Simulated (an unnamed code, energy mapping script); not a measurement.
## EuAl2Ga2: energy mapping under PBE+U (6 eV)

Wanted: the magnetic order of EuAl2Ga2, its couplings and an estimate of its ordering temperature, by PBE+U (6 eV).

Main program and level: unnamed code; PBE with U = 6 eV on Eu f, ortho-atomic projectors; plane waves, U on orthogonalised atomic orbitals unless named otherwise, collinear spin, no spin–orbit coupling.

This is a report of a sequence of runs, with most program output left out.

### 1. Starting point

It takes space group I4/mmm (No. 139, tetragonal). Conventional cell: a = 4.272 Å, b = 4.272 Å, c = 10.961 Å, α = 90.00°, β = 90.00°, γ = 90.00°. Eu has 8 Ga at 3.27 Å and 8 Al at 3.47 Å nearest. Nearest to Al lie 4 Ga at 2.60 Å and 4 Al at 3.02 Å and 4 Eu at 3.47 Å. Nearest to Ga lie 1 Ga at 2.50 Å and 4 Al at 2.60 Å and 4 Eu at 3.27 Å. Farther neighbours are not listed.

The cell comes from a database of computed structures, and need not be the one that the compound takes in experiment.

The U corrects the self-interaction that lets semilocal functionals spread d and f electrons too far. Its value here is typed, not computed.

### 2. A first run with parallel moments

One run in the crystal's own cell, under PBE with U = 5.4 eV on Eu f, ortho-atomic projectors, shows which elements keep a moment. Transition or f elements with 0.3 μB or more enter the spin model; moments induced on other atoms do not.

File input.yaml:

```yaml
crystal:
  lattice:
    - [-2.136152074, 2.136152074, 5.480605518]
    - [2.136152074, -2.136152074, 5.480605518]
    - [2.136152074, 2.136152074, -5.480605518]
  atoms:
    - { symbol: Eu, position: [0.0, 0.0, 0.0], spin: 7.0 }
    - { symbol: Al, position: [0.75, 0.25, 0.5] }
    - { symbol: Al, position: [0.25, 0.75, 0.5] }
    - { symbol: Ga, position: [0.61412168, 0.61412168, 0.0] }
    - { symbol: Ga, position: [0.38587832, 0.38587832, 0.0] }
magnetization:
  spin_polarized: true
kpoints:
  mp_grid: { grid: [10, 10, 10] }
hamiltonian:
  xc: pbe
  hubbard:
    sites: [{ species: Eu, l: f, u_eff: 5.4 }]
    projectors: ortho-atomic
scf:
  occupations: { method: fermi_dirac, width: 0.1 }
output:
  eigenvalues: true
```

Launch:

```
$ dft run input.yaml --threads 4 --pin off --max-ram 8192MiB --backend cpu --events-out ev --progress --plain --runs-dir out
```

It took 29 s on 4 threads of Arm Neoverse V2, shared host; peak memory 0.91 GiB; 1.8 min of CPU time.

Spin moment in the sphere by atom:

```csv
atom,spin moment in the sphere (μB)
Eu1,6.92
Al2,-0.01
Al3,-0.01
Ga4,-0.01
Ga5,-0.01
```

The run ends ferromagnetic; Eu carries the moments.

### 3. One set of occupation matrices for all orders

A corrected shell can settle in several orbital fillings. One parallel run, with an occupation width a fifth wider than the orders use, therefore is to supply the occupation matrices. All orders start from them.

input.yaml, as its differences from that of step 2:

```diff
@@ -18,6 +18,6 @@
   hubbard:
-    sites: [{ species: Eu, l: f, u_eff: 5.4 }]
+    sites: [{ species: Eu, l: f, u_eff: 6.0 }]
     projectors: ortho-atomic
 scf:
-  occupations: { method: fermi_dirac, width: 0.1 }
+  occupations: { method: fermi_dirac, width: 0.12 }
 output:
```

Elapsed: 29 s, on 4 threads; peak memory 0.9 GiB; 1.8 min of CPU time.

This step gave:

```
final state                       : ferromagnetic
electrons in the corrected shells : 6.940 e
largest moment                    : 6.932 μB
```

### 4. Order 1: parallel, cell A of 10 atoms

Each cell gets its own parallel run on the same mesh, so that most of the mesh error cancels in the differences.

File input.yaml:

```yaml
crystal:
  lattice:
    - [4.272304148, 0.0, 0.0]
    - [-2.136152074, 2.136152074, 5.480605518]
    - [0.0, -8.544608296, 0.0]
  atoms:
    - { symbol: Eu, position: [0.0, 0.0, 0.5], spin: 7.0 }
    - { symbol: Eu, position: [0.0, 0.0, 0.0], spin: 7.0 }
    - { symbol: Al, position: [0.25, 0.5, 0.375] }
    - { symbol: Al, position: [0.25, 0.5, 0.875] }
    - { symbol: Al, position: [0.75, 0.5, 0.625] }
    - { symbol: Al, position: [0.75, 0.5, 0.125] }
    - { symbol: Ga, position: [0.61412168, 0.22824336, 0.80706084] }
    - { symbol: Ga, position: [0.61412168, 0.22824336, 0.30706084] }
    - { symbol: Ga, position: [0.38587832, 0.77175664, 0.69293916] }
    - { symbol: Ga, position: [0.38587832, 0.77175664, 0.19293916] }
magnetization:
  spin_polarized: true
kpoints:
  mp_grid: { grid: [8, 8, 4] }
hamiltonian:
  xc: pbe
  hubbard:
    sites:
      - { species: Eu, l: f, u_eff: 6.0 }
      - { site: 0, l: f, u_eff: 6.0, starting_ns: [{ spin: up, occupation_matrix: eu1_major }, { spin: down, occupation_matrix: eu1_minor }] }
      - { site: 1, l: f, u_eff: 6.0, starting_ns: [{ spin: up, occupation_matrix: eu1_major }, { spin: down, occupation_matrix: eu1_minor }] }
    projectors: ortho-atomic
    occupation_matrices:
      eu1_major:
        matrix:
          - [0.992, 0.0, 0.0, 0.0, 0.0, 0.0, 0.0]
          - [0.0, 0.991, 0.0, 0.0, 0.0, 0.0, 0.0]
          - [0.0, 0.0, 0.991, 0.0, 0.0, 0.0, 0.0]
          - [0.0, 0.0, 0.0, 0.991, 0.0, 0.0, 0.0]
          - [0.0, 0.0, 0.0, 0.0, 0.985, 0.0, 0.0]
          - [0.0, 0.0, 0.0, 0.0, 0.0, 0.991, 0.0]
          - [0.0, 0.0, 0.0, 0.0, 0.0, 0.0, 0.991]
      eu1_minor:
        matrix:
          - [0.001, 0.0, 0.0, 0.0, 0.0, 0.0, 0.0]
          - [0.0, 0.001, 0.0, 0.0, 0.0, 0.0, 0.0]
          - [0.0, 0.0, 0.001, 0.0, 0.0, 0.0, 0.0]
          - [0.0, 0.0, 0.0, 0.001, 0.0, 0.0, 0.0]
          - [0.0, 0.0, 0.0, 0.0, 0.002, 0.0, 0.0]
          - [0.0, 0.0, 0.0, 0.0, 0.0, 0.001, 0.0]
          - [0.0, 0.0, 0.0, 0.0, 0.0, 0.0, 0.001]
scf:
  occupations: { method: fermi_dirac, width: 0.1 }
output:
  eigenvalues: true
  write_density: true
  write_potential: true
  elf: true
  volumetric_format: npy
```

It took 80 s on 4 threads; peak memory 2 GiB; 5 min of CPU time.

Spin moment in the sphere by atom:

```csv
atom,spin moment in the sphere (μB)
Eu1,6.93
Eu2,6.93
Al3,-0.01
Al4,-0.01
Al5,-0.01
Al6,-0.01
Ga7,-0.01
Ga8,-0.01
Ga9,-0.01
Ga10,-0.01
```

The run ends ferromagnetic.

Spin density in the ac plane at fractional y = 0.500, with atoms of Al within 0.2 Å of it.

Ten even steps from '0' (-2.05 × 1e-3 e/Å³) to '9' (2.59 × 1e-3 e/Å³), each cell a mean:
```
10011001345542
10111002578864
21222113689985
10122103589975
10011002467753
11122111223321
13455421001100
25788641011100
36899852122211
36899751012210
24676531001100
12333211112211
10011001345542
10111002578864
21222113689985
10122103589975
10011002467653
11122111233321
13455421001100
25788641011100
36899852122211
35899751012210
24676531001100
12333211112211
```
Columns run along a (4.3 Å), rows up along c (8.5 Å). Atoms in or near the plane, at fractional coordinates: Al at (0.25, 0.38), Al at (0.25, 0.88), Al at (0.75, 0.62), Al at (0.75, 0.12).

ELF in the ac plane at fractional y = 0.500, with atoms of Al within 0.2 Å of it. It is the smooth field of the valence electrons, not physical close to the nuclei.

Values, 24 rows by 14 columns, each cell a mean:
```
0.55 0.55 0.46 0.36 0.38 0.50 0.56 0.53 0.50 0.48 0.47 0.47 0.48 0.51
0.55 0.41 0.14 0.08 0.08 0.23 0.48 0.53 0.46 0.38 0.36 0.36 0.41 0.48
0.52 0.28 0.06 0.20 0.17 0.09 0.38 0.53 0.45 0.35 0.30 0.31 0.38 0.48
0.53 0.33 0.07 0.13 0.09 0.14 0.43 0.53 0.45 0.36 0.32 0.33 0.39 0.48
0.56 0.51 0.31 0.18 0.20 0.40 0.55 0.53 0.48 0.43 0.41 0.42 0.44 0.49
0.54 0.55 0.54 0.52 0.52 0.55 0.55 0.54 0.53 0.53 0.53 0.53 0.53 0.53
0.53 0.50 0.48 0.47 0.47 0.48 0.51 0.55 0.55 0.45 0.36 0.38 0.50 0.56
0.53 0.46 0.39 0.36 0.36 0.41 0.48 0.55 0.42 0.14 0.08 0.08 0.24 0.49
0.53 0.44 0.35 0.30 0.31 0.38 0.48 0.52 0.28 0.06 0.21 0.16 0.09 0.38
0.53 0.45 0.36 0.32 0.33 0.39 0.48 0.53 0.33 0.07 0.12 0.08 0.13 0.43
0.53 0.48 0.43 0.42 0.42 0.45 0.49 0.55 0.52 0.32 0.19 0.22 0.41 0.55
0.54 0.53 0.53 0.52 0.52 0.53 0.53 0.54 0.55 0.53 0.50 0.51 0.55 0.55
0.55 0.55 0.45 0.36 0.38 0.50 0.56 0.53 0.50 0.48 0.47 0.47 0.48 0.51
0.55 0.42 0.14 0.07 0.07 0.24 0.49 0.53 0.46 0.39 0.36 0.36 0.41 0.48
0.52 0.27 0.06 0.21 0.18 0.09 0.38 0.53 0.44 0.34 0.30 0.31 0.38 0.48
0.53 0.34 0.07 0.12 0.08 0.14 0.43 0.53 0.45 0.36 0.32 0.33 0.39 0.48
0.55 0.51 0.32 0.20 0.22 0.40 0.54 0.53 0.48 0.43 0.42 0.42 0.45 0.49
0.54 0.55 0.53 0.50 0.51 0.55 0.55 0.54 0.53 0.53 0.52 0.52 0.53 0.53
0.53 0.50 0.48 0.47 0.48 0.49 0.51 0.55 0.56 0.47 0.38 0.40 0.51 0.56
0.53 0.46 0.38 0.35 0.36 0.41 0.48 0.55 0.41 0.13 0.06 0.06 0.23 0.49
0.53 0.44 0.34 0.30 0.31 0.38 0.48 0.52 0.28 0.06 0.21 0.16 0.09 0.38
0.53 0.45 0.36 0.32 0.33 0.39 0.48 0.53 0.34 0.08 0.12 0.09 0.14 0.43
0.53 0.48 0.43 0.42 0.42 0.45 0.49 0.55 0.51 0.31 0.18 0.21 0.39 0.54
0.53 0.53 0.53 0.53 0.53 0.53 0.53 0.54 0.56 0.54 0.51 0.52 0.55 0.55
```
Columns run along a (4.3 Å), rows up along c (8.5 Å). Atoms in or near the plane, at fractional coordinates: Al at (0.25, 0.38), Al at (0.25, 0.88), Al at (0.75, 0.62), Al at (0.75, 0.12).

### 5. Compensated +− start in cell A (10 atoms)

This order reverses 2 of the 4 neighbours at 4.27 Å, 4 of the 4 neighbours at 6.04 Å and 4 of the 8 neighbours at 6.26 Å, counted for an average magnetic atom.

input.yaml, as its differences from that of step 4:

```diff
@@ -7,3 +7,3 @@
     - { symbol: Eu, position: [0.0, 0.0, 0.5], spin: 7.0 }
-    - { symbol: Eu, position: [0.0, 0.0, 0.0], spin: 7.0 }
+    - { symbol: Eu, position: [0.0, 0.0, 0.0], spin: -7.0 }
     - { symbol: Al, position: [0.25, 0.5, 0.375] }
@@ -26,3 +26,3 @@
       - { site: 0, l: f, u_eff: 6.0, starting_ns: [{ spin: up, occupation_matrix: eu1_major }, { spin: down, occupation_matrix: eu1_minor }] }
-      - { site: 1, l: f, u_eff: 6.0, starting_ns: [{ spin: up, occupation_matrix: eu1_major }, { spin: down, occupation_matrix: eu1_minor }] }
+      - { site: 1, l: f, u_eff: 6.0, starting_ns: [{ spin: up, occupation_matrix: eu1_minor }, { spin: down, occupation_matrix: eu1_major }] }
     projectors: ortho-atomic
```

Elapsed: 31 s, on 4 threads; peak memory 1.9 GiB; 2.1 min of CPU time.

Spin moment in the sphere by atom:

```csv
atom,spin moment in the sphere (μB)
Eu1,6.93
Eu2,-6.93
Al3,0.00
Al4,0.00
Al5,0.00
Al6,0.00
Ga7,0.00
Ga8,0.00
Ga9,0.00
Ga10,0.00
```

The run ends antiferromagnetic, 1.35 meV a magnetic atom above the parallel order of its cell (energies taken at zero occupation width, not the printed F).

Spin density in the ac plane at fractional y = 0.500, with atoms of Al within 0.2 Å of it.

Ten even steps from '0' (-1.58 × 1e-3 e/Å³) to '9' (1.56 × 1e-3 e/Å³), each cell a mean:
```
67777766656656
67666676555556
66555666655566
65555566666666
54222346788877
42000135799986
42100124688876
32222233555554
33333333344443
34444433334432
34444443222222
33333333332233
33222233443443
32333323444444
33444333344443
34444443333333
46777653211122
57999864200013
67899875310123
67777766544445
66666666655556
66555566765567
65555566777777
66666666677766
```
Columns run along a (4.3 Å), rows up along c (8.5 Å). Atoms in or near the plane, at fractional coordinates: Al at (0.25, 0.38), Al at (0.25, 0.88), Al at (0.75, 0.62), Al at (0.75, 0.12).

ELF in the ac plane at fractional y = 0.500, with atoms of Al within 0.2 Å of it. It is the smooth field of the valence electrons, not physical close to the nuclei.

Ten even steps from '_' (0.06) to '@' (0.56), each cell a mean:
```
@@@@##++**%%@@@@%%%%%%%%%%%%
@@##..____--%%@@##**++++**%%
@@==__::::__**@@##++==++**%%
@@++__..__..##@@##++++++**%%
@@@@==::::**@@@@%%########%%
@@@@@@@@@@@@@@@@@@@@@@@@@@@@
@@%%%%%%%%%%%%@@@@##++**%%@@
@@##**++****%%@@##..____--%%
@@##++==++**%%@@==__::::__**
@@##++++++**%%@@++__..__..##
@@%%########%%@@@@++::--**@@
@@@@@@@@@@@@@@@@@@@@%%%%@@@@
@@@@##****%%@@@@%%%%%%%%%%%%
@@##..____--%%@@##**++****%%
@@==__--::__**@@##++====**%%
@@++__..__..##@@##++++++**%%
@@%%++::--**@@@@%%########%%
@@@@@@%%%%@@@@@@@@@@@@@@@@@@
@@%%%%%%%%%%%%@@@@%%****%%@@
@@##**++++**%%@@##..____--%%
@@##++====**%%@@==__--::__**
@@##**++++**%%@@++__..__..##
@@%%########%%@@%%==::::**@@
@@@@@@@@@@@@@@@@@@@@@@@@@@@@
```
Columns run along a (4.3 Å), rows up along c (8.5 Å). Atoms in or near the plane, at fractional coordinates: Al at (0.25, 0.38), Al at (0.25, 0.88), Al at (0.75, 0.62), Al at (0.75, 0.12).

### 6. The same order with other settings

The input is changed once more, to see how this run answers a poor choice.

input.yaml, as its differences from that of step 5:

```diff
@@ -49,7 +49,4 @@
   occupations: { method: fermi_dirac, width: 0.1 }
+  max_iter: 3
 output:
   eigenvalues: true
-  write_density: true
-  write_potential: true
-  elf: true
-  volumetric_format: npy
```

Wall time 26 s (4 threads); peak memory 1.9 GiB.

The program's message: “Error: did not converge after 3 iterations: onsite_residual = 1.56e1 (threshold 1.00e-7), under the density mixer `msr1`, which `scf.mixing.algorithm: auto` chose by the deck's other keys (type `scf.m …”

The fault put into the input: too few SCF iterations (scf.max_iter = 3).

### 7. Parallel start in cell B (10 atoms)

A new cell needs its own zero of energy.

This run holds the same structure in another cell (a 4.272 → 6.042 Å, b 6.258 → 6.042 Å, c 8.545 → 6.258 Å, α 110.0 → 90.0°, β 90.0 → 118.9°, γ 110.0 → 90.0°).

File input.yaml:

```yaml
crystal:
  lattice:
    - [-4.272304148, 4.272304148, 0.0]
    - [4.272304148, 4.272304148, 0.0]
    - [2.136152074, -2.136152074, -5.480605518]
  atoms:
    - { symbol: Eu, position: [0.0, 0.0, 0.0], spin: 7.0 }
    - { symbol: Eu, position: [0.5, 0.5, 0.0], spin: 7.0 }
    - { symbol: Al, position: [0.0, 0.25, 0.5] }
    - { symbol: Al, position: [0.5, 0.75, 0.5] }
    - { symbol: Al, position: [0.5, 0.25, 0.5] }
    - { symbol: Al, position: [0.0, 0.75, 0.5] }
    - { symbol: Ga, position: [0.38587832, 0.0, 0.77175664] }
    - { symbol: Ga, position: [0.88587832, 0.5, 0.77175664] }
    - { symbol: Ga, position: [0.61412168, 0.0, 0.22824336] }
    - { symbol: Ga, position: [0.11412168, 0.5, 0.22824336] }
magnetization:
  spin_polarized: true
kpoints:
  mp_grid: { grid: [6, 5, 6] }
hamiltonian:
  xc: pbe
  hubbard:
    sites:
      - { species: Eu, l: f, u_eff: 6.0 }
      - { site: 0, l: f, u_eff: 6.0, starting_ns: [{ spin: up, occupation_matrix: eu1_major }, { spin: down, occupation_matrix: eu1_minor }] }
      - { site: 1, l: f, u_eff: 6.0, starting_ns: [{ spin: up, occupation_matrix: eu1_major }, { spin: down, occupation_matrix: eu1_minor }] }
    projectors: ortho-atomic
    occupation_matrices:
      eu1_major:
        matrix:
          - [0.992, 0.0, 0.0, 0.0, 0.0, 0.0, 0.0]
          - [0.0, 0.991, 0.0, 0.0, 0.0, 0.0, 0.0]
          - [0.0, 0.0, 0.991, 0.0, 0.0, 0.0, 0.0]
          - [0.0, 0.0, 0.0, 0.991, 0.0, 0.0, 0.0]
          - [0.0, 0.0, 0.0, 0.0, 0.985, 0.0, 0.0]
          - [0.0, 0.0, 0.0, 0.0, 0.0, 0.991, 0.0]
          - [0.0, 0.0, 0.0, 0.0, 0.0, 0.0, 0.991]
      eu1_minor:
        matrix:
          - [0.001, 0.0, 0.0, 0.0, 0.0, 0.0, 0.0]
          - [0.0, 0.001, 0.0, 0.0, 0.0, 0.0, 0.0]
          - [0.0, 0.0, 0.001, 0.0, 0.0, 0.0, 0.0]
          - [0.0, 0.0, 0.0, 0.001, 0.0, 0.0, 0.0]
          - [0.0, 0.0, 0.0, 0.0, 0.002, 0.0, 0.0]
          - [0.0, 0.0, 0.0, 0.0, 0.0, 0.001, 0.0]
          - [0.0, 0.0, 0.0, 0.0, 0.0, 0.0, 0.001]
scf:
  occupations: { method: fermi_dirac, width: 0.1 }
output:
  eigenvalues: true
```

Elapsed: 33 s, on 4 threads; peak memory 1.3 GiB; 2 min of CPU time.

The run ends ferromagnetic. For each magnetic atom its energy differs from the parallel run of the first cell by 5.20 meV, an error that one common reference would have brought in.

### 8. Order 4: compensated +−, cell B of 10 atoms

This order reverses 4 of the 4 neighbours at 4.27 Å, 0 of the 4 neighbours at 6.04 Å and 4 of the 8 neighbours at 6.26 Å, counted for an average magnetic atom.

input.yaml, as its differences from that of step 7:

```diff
@@ -7,3 +7,3 @@
     - { symbol: Eu, position: [0.0, 0.0, 0.0], spin: 7.0 }
-    - { symbol: Eu, position: [0.5, 0.5, 0.0], spin: 7.0 }
+    - { symbol: Eu, position: [0.5, 0.5, 0.0], spin: -7.0 }
     - { symbol: Al, position: [0.0, 0.25, 0.5] }
@@ -26,3 +26,3 @@
       - { site: 0, l: f, u_eff: 6.0, starting_ns: [{ spin: up, occupation_matrix: eu1_major }, { spin: down, occupation_matrix: eu1_minor }] }
-      - { site: 1, l: f, u_eff: 6.0, starting_ns: [{ spin: up, occupation_matrix: eu1_major }, { spin: down, occupation_matrix: eu1_minor }] }
+      - { site: 1, l: f, u_eff: 6.0, starting_ns: [{ spin: up, occupation_matrix: eu1_minor }, { spin: down, occupation_matrix: eu1_major }] }
     projectors: ortho-atomic
```

Elapsed: 36 s, on 4 threads; peak memory 1.4 GiB.

The run ends antiferromagnetic, 3.12 meV a magnetic atom above the parallel order of its cell (energies taken at zero occupation width, not the printed F).

### 9. Order 5: parallel, cell C of 10 atoms

This run holds the same structure in another cell (a 6.042 → 4.272 Å, b 6.042 → 4.272 Å, c 6.258 → 10.961 Å, β 118.9 → 90.0°).

File input.yaml:

```yaml
crystal:
  lattice:
    - [0.0, -4.272304148, 0.0]
    - [-4.272304148, 0.0, 0.0]
    - [0.0, 0.0, -10.961211036]
  atoms:
    - { symbol: Eu, position: [0.5, 0.5, 0.5], spin: 7.0 }
    - { symbol: Eu, position: [0.0, 0.0, 0.0], spin: 7.0 }
    - { symbol: Al, position: [0.0, 0.5, 0.25] }
    - { symbol: Al, position: [0.5, 0.0, 0.75] }
    - { symbol: Al, position: [0.5, 0.0, 0.25] }
    - { symbol: Al, position: [0.0, 0.5, 0.75] }
    - { symbol: Ga, position: [0.5, 0.5, 0.88587832] }
    - { symbol: Ga, position: [0.0, 0.0, 0.38587832] }
    - { symbol: Ga, position: [0.5, 0.5, 0.11412168] }
    - { symbol: Ga, position: [0.0, 0.0, 0.61412168] }
magnetization:
  spin_polarized: true
kpoints:
  mp_grid: { grid: [7, 7, 3] }
hamiltonian:
  xc: pbe
  hubbard:
    sites:
      - { species: Eu, l: f, u_eff: 6.0 }
      - { site: 0, l: f, u_eff: 6.0, starting_ns: [{ spin: up, occupation_matrix: eu1_major }, { spin: down, occupation_matrix: eu1_minor }] }
      - { site: 1, l: f, u_eff: 6.0, starting_ns: [{ spin: up, occupation_matrix: eu1_major }, { spin: down, occupation_matrix: eu1_minor }] }
    projectors: ortho-atomic
    occupation_matrices:
      eu1_major:
        matrix:
          - [0.992, 0.0, 0.0, 0.0, 0.0, 0.0, 0.0]
          - [0.0, 0.991, 0.0, 0.0, 0.0, 0.0, 0.0]
          - [0.0, 0.0, 0.991, 0.0, 0.0, 0.0, 0.0]
          - [0.0, 0.0, 0.0, 0.991, 0.0, 0.0, 0.0]
          - [0.0, 0.0, 0.0, 0.0, 0.985, 0.0, 0.0]
          - [0.0, 0.0, 0.0, 0.0, 0.0, 0.991, 0.0]
          - [0.0, 0.0, 0.0, 0.0, 0.0, 0.0, 0.991]
      eu1_minor:
        matrix:
          - [0.001, 0.0, 0.0, 0.0, 0.0, 0.0, 0.0]
          - [0.0, 0.001, 0.0, 0.0, 0.0, 0.0, 0.0]
          - [0.0, 0.0, 0.001, 0.0, 0.0, 0.0, 0.0]
          - [0.0, 0.0, 0.0, 0.001, 0.0, 0.0, 0.0]
          - [0.0, 0.0, 0.0, 0.0, 0.002, 0.0, 0.0]
          - [0.0, 0.0, 0.0, 0.0, 0.0, 0.001, 0.0]
          - [0.0, 0.0, 0.0, 0.0, 0.0, 0.0, 0.001]
scf:
  occupations: { method: fermi_dirac, width: 0.1 }
output:
  eigenvalues: true
```

Run time: 15 s. Hardware: 4 threads; peak memory 1 GiB; 56 s of CPU time.

The run ends ferromagnetic. For each magnetic atom its energy differs from the parallel run of the first cell by -14.20 meV, an error that one common reference would have brought in.

### 10. Run 6 (compensated +−; cell C, 10 atoms)

This order reverses 0 of the 4 neighbours at 4.27 Å, 0 of the 4 neighbours at 6.04 Å and 8 of the 8 neighbours at 6.26 Å, counted for an average magnetic atom.

input.yaml, as its differences from that of step 9:

```diff
@@ -7,3 +7,3 @@
     - { symbol: Eu, position: [0.5, 0.5, 0.5], spin: 7.0 }
-    - { symbol: Eu, position: [0.0, 0.0, 0.0], spin: 7.0 }
+    - { symbol: Eu, position: [0.0, 0.0, 0.0], spin: -7.0 }
     - { symbol: Al, position: [0.0, 0.5, 0.25] }
@@ -26,3 +26,3 @@
       - { site: 0, l: f, u_eff: 6.0, starting_ns: [{ spin: up, occupation_matrix: eu1_major }, { spin: down, occupation_matrix: eu1_minor }] }
-      - { site: 1, l: f, u_eff: 6.0, starting_ns: [{ spin: up, occupation_matrix: eu1_major }, { spin: down, occupation_matrix: eu1_minor }] }
+      - { site: 1, l: f, u_eff: 6.0, starting_ns: [{ spin: up, occupation_matrix: eu1_minor }, { spin: down, occupation_matrix: eu1_major }] }
     projectors: ortho-atomic
```

Elapsed: 15 s, on 4 threads; peak memory 0.98 GiB; 57 s of CPU time.

The run ends antiferromagnetic, 0.47 meV a magnetic atom below the parallel order of its cell (energies taken at zero occupation width, not the printed F).

(Part 1 of 2 ends here.)

[Logs and program files are shortened in this print: banners, set-up blocks, solver, clock and traceback lines can be left out without a mark of their own.]

[Logs are printed without paths, hosts, clocks, repeated set-up lines and the standing remarks that a program may print on its own settings, such as how far it seeks lower states.]

[Hosts, paths, dates, database ids (printed as entryN), source tags and the programs' standing remarks are cut or masked in the printed files.]

[Where a cell is said to come from a database of computed structures, the database is the Materials Project.]
